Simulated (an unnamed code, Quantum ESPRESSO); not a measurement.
# KI (Pm-3m): third-order response

Wanted: vibrational spectra of KI (Pm-3m) from linear and non-linear response.

Program: Quantum ESPRESSO 8.0 development, patched. Level of theory: DFT LDA, scalar-relativistic, plane waves, PseudoDojo norm-conserving pseudopotentials. Results are calculated unless marked as measured.

This is a report of a sequence of runs, with most program output left out.

### 1. The structure

It takes space group Pm-3m (No. 221, cubic). Conventional cell: a = 4.291 Å, b = 4.291 Å, c = 4.291 Å, α = 90.00°, β = 90.00°, γ = 90.00°. Nearest to K lie 8 I at 3.72 Å. Nearest to I lie 8 K at 3.72 Å. Farther neighbours and most contacts between anions are not listed.

As a file:

```
CELL_PARAMETERS angstrom
4.29120 0.00000 0.00000
0.00000 4.29120 0.00000
0.00000 0.00000 4.29120
ATOMIC_POSITIONS crystal
K 0.00000 0.00000 0.00000
I 0.50000 0.50000 0.50000
```

### 2. A first look

A cheap run with smearing and empty bands tells whether the crystal has a gap, which decides between fixed occupations and smearing later on.

probe.in reads:

```
&control
   calculation = 'scf'
   prefix = 'x'
   outdir = './tmp'
   pseudo_dir = './pseudo'
   tprnfor = .true.
   tstress = .true.
   verbosity = 'high'
/
&system
   ibrav = 1
   celldm(1) = 8.10918643
   nat = 2
   ntyp = 2
   ecutwfc = 72.0
   occupations = 'smearing'
   smearing = 'gaussian'
   degauss = 0.01
/
&electrons
   conv_thr = 1.0d-07
   mixing_beta = 0.7
   electron_maxstep = 100
/
ATOMIC_SPECIES
 K      39.0983  K.upf
 I     126.9045  I.upf
ATOMIC_POSITIONS crystal
 K      0.000000000   0.000000000   0.000000000
 I      0.500000000   0.500000000   0.500000000
K_POINTS automatic
 4 4 4 0 0 0
```

On the command line:

```
$ OMP_NUM_THREADS=1 mpirun -n 2 pw.x -nk 2 -in probe.in > probe.out
```

On 2 MPI ranks of Intel Xeon Platinum 8375C at 2.90GHz (Ice Lake), shared host.

Read from the output:

| Item | Value |
| --- | --- |
| volume per atom | 39.51 Å³ |
| pressure | -1.644 GPa |
| gap on the k-mesh | 2.977 eV |

A gap of 3.0 eV opens on this mesh, so the crystal is taken as an insulator; the start stands at -1.6 GPa.

### 3. Relaxing the cell and atoms

The relaxation runs at a cutoff a fifth above that of the response, since stress converges more slowly with the basis than frequencies do. Forces and stress are brought to rest with tight thresholds.

relax.in reads:

```
&control
   calculation = 'vc-relax'
   prefix = 'x'
   outdir = './tmp'
   pseudo_dir = './pseudo'
   tprnfor = .true.
   tstress = .true.
   forc_conv_thr = 2.0d-05
   etot_conv_thr = 1.0d-07
   nstep = 40
/
&system
   ibrav = 1
   celldm(1) = 8.10918643
   nat = 2
   ntyp = 2
   ecutwfc = 86
   occupations = 'fixed'
   nbnd = 10
/
&electrons
   conv_thr = 1.0d-11
   mixing_beta = 0.7
   electron_maxstep = 100
/
&ions
/
&cell
   press_conv_thr = 0.2
/
ATOMIC_SPECIES
 K      39.0983  K.upf
 I     126.9045  I.upf
ATOMIC_POSITIONS crystal
 K      0.000000000   0.000000000   0.000000000
 I      0.500000000   0.500000000   0.500000000
K_POINTS automatic
 6 6 6 0 0 0
```

On the command line:

```
$ OMP_NUM_THREADS=1 mpirun -n 2 pw.x -nk 2 -in relax.in > relax.out
```

The steps of the relaxation:

```
step  energy less that of the first step (eV)  largest force (eV/Å)  pressure (GPa)  volume (Å³)
   1                                   0.0000                0.0000           -1.72        79.02
   2                                  -0.0072                0.0000           -1.63        78.33
   3                                  -0.0172                0.0000           -1.48        77.30
   4                                  -0.0302                0.0000           -1.25        75.78
   5                                  -0.0449                0.0000           -0.84        73.53
   6                                  -0.0546                0.0000           -0.07        70.25
   7                                  -0.0546                0.0000            0.01        69.96
   8                                  -0.0546                0.0000            0.00        69.99
   9                                  -0.0544                0.0000            0.00        69.99
```

```
conventional cell, symmetrised  before  after   change
                         a (Å)   4.291  4.121   -4.0 %
                         b (Å)   4.291  4.121   -4.0 %
                         c (Å)   4.291  4.121   -4.0 %
              volume (Å³/atom)   39.51  34.99  -11.4 %
```

Final coordinates:

```xyz
2
Lattice="4.1210 0.0000 0.0000 0.0000 4.1210 0.0000 0.0000 0.0000 4.1210" Properties=species:S:1:pos:R:3 pbc="T T T"
K     0.0000    0.0000    0.0000
I     2.0605    2.0605    2.0605
```

The last row of the table of steps is pw.x's closing run on a basis chosen anew for the final cell, so its energy can jump.

This step gave:

```yaml
volume_per_atom: 34.99 Å³
pressure: -0.003000 GPa
gap_on_the_k_mesh: 3.318 eV
```

The volume changes by -11.4 % from the cell with which this run began.

### 4. Ground state

Perturbation theory inherits every error of the wavefunctions, so the threshold is set near the limit of the arithmetic. With a gap, occupations are fixed, which also allows the response to an electric field.

scf.in reads:

```
&control
   calculation = 'scf'
   prefix = 'x'
   outdir = './tmp'
   pseudo_dir = './pseudo'
   tprnfor = .true.
   tstress = .true.
/
&system
   ibrav = 1
   celldm(1) = 7.78756813
   nat = 2
   ntyp = 2
   ecutwfc = 72.0
   occupations = 'fixed'
   nbnd = 10
/
&electrons
   conv_thr = 1.0d-12
   mixing_beta = 0.7
   electron_maxstep = 100
/
ATOMIC_SPECIES
 K      39.0983  K.upf
 I     126.9045  I.upf
ATOMIC_POSITIONS crystal
 K      0.000000000   0.000000000   0.000000000
 I      0.500000000   0.500000000   0.500000000
K_POINTS automatic
 6 6 6 0 0 0
```

On the command line:

```
$ OMP_NUM_THREADS=1 mpirun -n 2 pw.x -nk 2 -in scf.in > scf.out
```

Hardware: 2 MPI ranks.

Read from the output:

| Property | Result |
| --- | --- |
| pressure | -0.004 GPa |
| gap on the k-mesh | 3.319 eV |

The cell stands at -0.004 GPa, close enough for phonons.

### 5. Zone-centre response

At q = 0 one unit cell holds all displacements; symmetry groups them into irreducible representations that are solved one by one. The response to a field gives ε∞ and the Born charges, which polar modes need. Third-order response adds the Raman tensors.

ph.in reads:

```
phonons
&inputph
   prefix = 'x'
   outdir = './tmp'
   fildyn = 'g.dyn'
   tr2_ph = 1.0d-18
   epsil = .true.
   lraman = .true.
   elop = .true.
/
0.000000000000 0.000000000000 0.000000000000
```

On the command line:

```
$ OMP_NUM_THREADS=1 mpirun -n 2 ph.x -nk 2 -in ph.in > ph.out
```

This step gave:

| Item | Value |
| --- | --- |
| miss of the charge sum rule | 0.02035 e |
| largest acoustic frequency at the zone centre before the sum rule | -0.66 cm⁻¹ |
| highest optical zone-centre mode (no LO-TO term) | 88.06 cm⁻¹ |
| lowest optical zone-centre mode | 88.06 cm⁻¹ |
| mean high-frequency dielectric constant | 3.623 |
| largest Born charge in size (third of the trace) | 1.248 e |

Born charge (rows field, columns displacement), before the sum rule (e), principal values of the symmetric part by kind of site:

```
atom  atoms with these values    low  middle   high   mean
  K1                        1   1.23    1.23   1.23   1.23
  I2                        1  -1.25   -1.25  -1.25  -1.25
```

In full for I2:

```
-1.25  0.00  0.00
 0.00 -1.25  0.00
 0.00  0.00 -1.25
```

High-frequency dielectric tensor:

```
3.62 0.00 0.00
0.00 3.62 0.00
0.00 0.00 3.62
```

The acoustic modes at Γ come out as far as 0.7 cm⁻¹ from zero, where they should vanish, a small numerical error; the Born charges miss their sum rule by 0.020 e, which is fair.

### 6. Zone-centre analysis

A rigid shift of the crystal must cost nothing, but grids and finite bases break this; the acoustic sum rule is imposed before the matrix is diagonalised again. With Born charges the intensities follow, and the static dielectric tensor.

dynmat.in reads:

```
&input
   fildyn = 'g.dyn'
   asr = 'simple'
   fileig = 'dynmat.eig'
   lperm = .true.
/
```

On the command line:

```
$ dynmat.x -in dynmat.in > dynmat.out
```

Numbers from this step:

```yaml
highest_optical_zone_centre_mode_no_lo_to_term: 88.07 cm⁻¹
lowest_optical_zone_centre_mode: 88.07 cm⁻¹
mean_static_dielectric_constant: 8.273
```

Unit eigenvectors of the mass-weighted matrix after the sum rule; no LO-TO term. Modes at Γ, with each element's share of the kinetic energy:

```
mode  frequency (cm⁻¹)  symmetry  K %  I %
   1               0.0  acoustic   24   76
   2               0.0  acoustic   24   76
   3               0.0  acoustic   24   76
   4              88.1       T1u   76   24
   5              88.1       T1u   76   24
   6              88.1       T1u   76   24
```

Displacements in mode 4 (88.1 cm⁻¹), the largest set to 1:
```
K1   0.00  1.00  0.00
I2   0.00 -0.31  0.00
```

Degenerate modes summed, no LO-TO term. Lines of the infrared spectrum (strongest = 100):

```
position (cm⁻¹)  lines merged  label  IR intensity, relative
             88             3    T1u                     100
```

Static dielectric tensor (ions relaxed, fixed cell):

```
8.27 0.00 0.00
0.00 8.27 0.00
0.00 0.00 8.27
```

The rule moves no optical mode by more than 0.1 cm⁻¹.

### 7. Sum rules set otherwise (asr no)

Without the rule the raw error of the acoustic modes shows.

dynmat.in reads:

```
&input
   fildyn = 'g.dyn'
   asr = 'no'
   fileig = 'dynmat.eig'
   lperm = .true.
/
```

On the command line:

```
$ dynmat.x -in dynmat.in > dynmat.out
```

Numbers from this step:

- highest optical zone-centre mode (no LO-TO term): 88.06 cm⁻¹
- lowest optical zone-centre mode: 88.06 cm⁻¹
- mean static dielectric constant: 8.234

Zone-centre frequencies as printed; negative means imaginary. Modes:

```
mode  frequency (cm⁻¹)
   1             -0.66
   2             -0.66
   3             -0.66
   4             88.06
   5             88.06
   6             88.06
```

Against the first rule no mode moves by more than 0.7 cm⁻¹.

### 8. Sum rules set otherwise (asr crystal)

The rule can be imposed in more than one way; the choices should agree where the raw error is small.

dynmat.in reads:

```
&input
   fildyn = 'g.dyn'
   asr = 'crystal'
   fileig = 'dynmat.eig'
   lperm = .true.
/
```

On the command line:

```
$ dynmat.x -in dynmat.in > dynmat.out
```

This step gave:

* highest optical zone-centre mode (no LO-TO term): 88.07 cm⁻¹
* lowest optical zone-centre mode: 88.07 cm⁻¹
* mean static dielectric constant: 8.274

Zone-centre frequencies as printed; negative means imaginary. Modes:

```
mode  frequency (cm⁻¹)
   1                 0
   2                 0
   3                 0
   4             88.07
   5             88.07
   6             88.07
```

Against the first rule no mode moves by more than 0.1 cm⁻¹.

### 9. Modes along a direction of q (1 0 0)

A longitudinal polar mode sets up a macroscopic field that stiffens it; the term hangs on the direction from which q goes to zero.

dynmat.in reads:

```
&input
   fildyn = 'g.dyn'
   asr = 'simple'
   fileig = 'dynmat.eig'
   q(1) = 1.0
   q(2) = 0.0
   q(3) = 0.0
/
```

On the command line:

```
$ dynmat.x -in dynmat.in > dynmat.out
```

Numbers from this step:

```yaml
highest_mode_moved_by_the_lo_to_term: 133.1 cm⁻¹
```

Zone-centre frequencies as printed; negative means imaginary. Modes:

```
mode  frequency (cm⁻¹)
   1                 0
   2                 0
   3                 0
   4             88.07
   5             88.07
   6             133.1
```

The field moves one mode, from 88 to 133 cm⁻¹; the others stay.

### 10. A second program

The same cell goes through another code at the same cutoff. The files are of one family, but the unnamed code's library holds files of its own making for some heavy elements, so those for I may differ. Its k mesh is centred on Γ.

This step: DFT LDA, scalar-relativistic, plane waves, norm-conserving pseudopotentials of its library (PseudoDojo's, some remade) (unnamed code).

input.yaml reads:

```yaml
crystal:
  lattice:
    - [4.1210035843, 0.0, 0.0]
    - [0.0, 4.1210035843, 0.0]
    - [0.0, 0.0, 4.1210035843]
  atoms:
    - { symbol: K, position: [0.0, 0.0, 0.0] }
    - { symbol: I, position: [0.5, 0.5, 0.5] }
kpoints:
  mp_grid: { grid: [6, 6, 6] }
hamiltonian:
  xc: lda
  pseudopotentials: { kind: nc, accuracy: standard }
scf:
  occupations: { method: fixed }
output:
  eigenvalues: true
basis:
  ecutwfc: 979.61
phonons:
  method: dfpt
  dielectric: true
  rigid_motions: translations
  raman: true
```

On the command line:

```
$ dft run input.yaml --threads 2 --pin off --max-ram 4096MiB --backend cpu --events-out ev --progress --plain --runs-dir out
```

Elapsed: 89 s, on 2 threads; peak memory 0.98 GiB.

Numbers from this step:

```yaml
sum_rule_residual_before_enforcement: 7.27e-4 eV/Å²
miss_of_the_charge_sum_rule: 7.37e-4 e
estimated_error_of_the_dielectric_tensor: 0.01019
estimated_error_of_the_born_charges: 0.009949 e
highest_optical_zone_centre_mode_no_lo_to_term: 87.97 cm⁻¹
lowest_optical_zone_centre_mode: 87.97 cm⁻¹
mean_high_frequency_dielectric_constant: 3.580
largest_born_charge_in_size_third_of_the_trace: 1.226 e
mean_static_dielectric_constant: 8.151
highest_mode_moved_by_the_lo_to_term: 132.8 cm⁻¹
```

Transverse modes. Infrared lines, with heights relative to the strongest:

```
position (cm⁻¹)  label  IR intensity ((D/Å)²/amu), degenerate modes summed, relative
             88    T1u                                                           100
```

The log warns that the force constants on this k mesh are to be taken as unconverged.

### 11. Side by side: QE PseudoDojo and the unnamed code, library NC

Numbers from this step:

- root-mean-square difference: 0.1 cm⁻¹
- largest difference: 0.1 cm⁻¹

Frequencies side by side, by row:

```
q (reciprocal lattice)  mode  QE PseudoDojo (cm⁻¹)  unnamed, library NC (cm⁻¹)
                 0 0 0     1                     0                          0
                 0 0 0     2                     0                          0
                 0 0 0     3                     0                          0
                 0 0 0     4                 88.07                      87.97
                 0 0 0     5                 88.07                      87.97
                 0 0 0     6                 88.07                      87.97
```

The two runs side by side. Further quantities:

```
                                                                               quantity  QE PseudoDojo  unnamed, library NC
                                                                                mean ε∞          3.623                3.58
largest Born charge in size (e; the first before, the second after the charge sum rule)          1.248               1.226
                                                       summed IR intensity ((D/Å)²/amu)          3.551               3.483
```

At the zone centre the largest difference (acoustic modes at Γ apart) is 0.1 % of the highest mode.

### 12. Outcome

```yaml
space_group_after_relaxation: Pm-3m
volume_per_atom: 35.0 Å³
gap_on_the_k_mesh: 3.32 eV
highest_optical_zone_centre_mode_no_lo_to_term: 88.1 cm⁻¹
highest_mode_moved_by_the_lo_to_term: 133.1 cm⁻¹
mean_high_frequency_dielectric_constant: 3.62
largest_born_charge_in_size_third_of_the_trace: 1.25 e
mean_static_dielectric_constant: 8.27
imaginary_optical_modes_at_the_zone_centre_no_q_mesh_in_this_session: none
largest_difference_from_dft_library_nc: 0.1 cm⁻¹
```

In words: No mode is Raman active in this structure; the strongest infrared line lies at 88 cm⁻¹. At the LDA level the optical modes of KI (Pm-3m) at the zone centre (no LO-TO term) lie at 88 cm⁻¹. Along the directions run, the highest mode that the macroscopic field moves lies at 133 cm⁻¹. Lattice motion raises the mean dielectric constant from 3.623 to 8.273. The Born charge of I is -1.248 e against a formal charge of -1, somewhat above it. The Lyddane-Sachs-Teller relation holds: (ωLO/ωTO)² is 2.28 and ε₀/ε∞ is 2.28. QE PseudoDojo and the unnamed code, library NC agree to 0.10 cm⁻¹ (0.1 % of the highest mode compared) on all solved modes but the acoustic ones at Γ, without the LO-TO term. These are harmonic frequencies at zero temperature: anharmonic shifts and linewidths and thermal expansion are left out. Spin-orbit coupling is left out, which can matter for the heavy elements here. The unnamed code's log warns that force constants on this k mesh are to be taken as unconverged, an error that the frequencies of both programs share. The build is a development version in which the Raman tensors of release 7.5 are mended; dynmat.x leaves out the electro-optic term of LO lines. The structure comes from a database and need not be the phase that is stable at ambient conditions.

[Host names and launcher messages were left out of these logs when they were recorded.]

[Logs are printed without paths, hosts, clocks, repeated set-up lines and the standing remarks that a program may print on its own settings, such as how far it seeks lower states.]

[Hosts, paths, dates, database ids (printed as entryN), source tags and the programs' standing remarks are cut or masked in the printed files.]
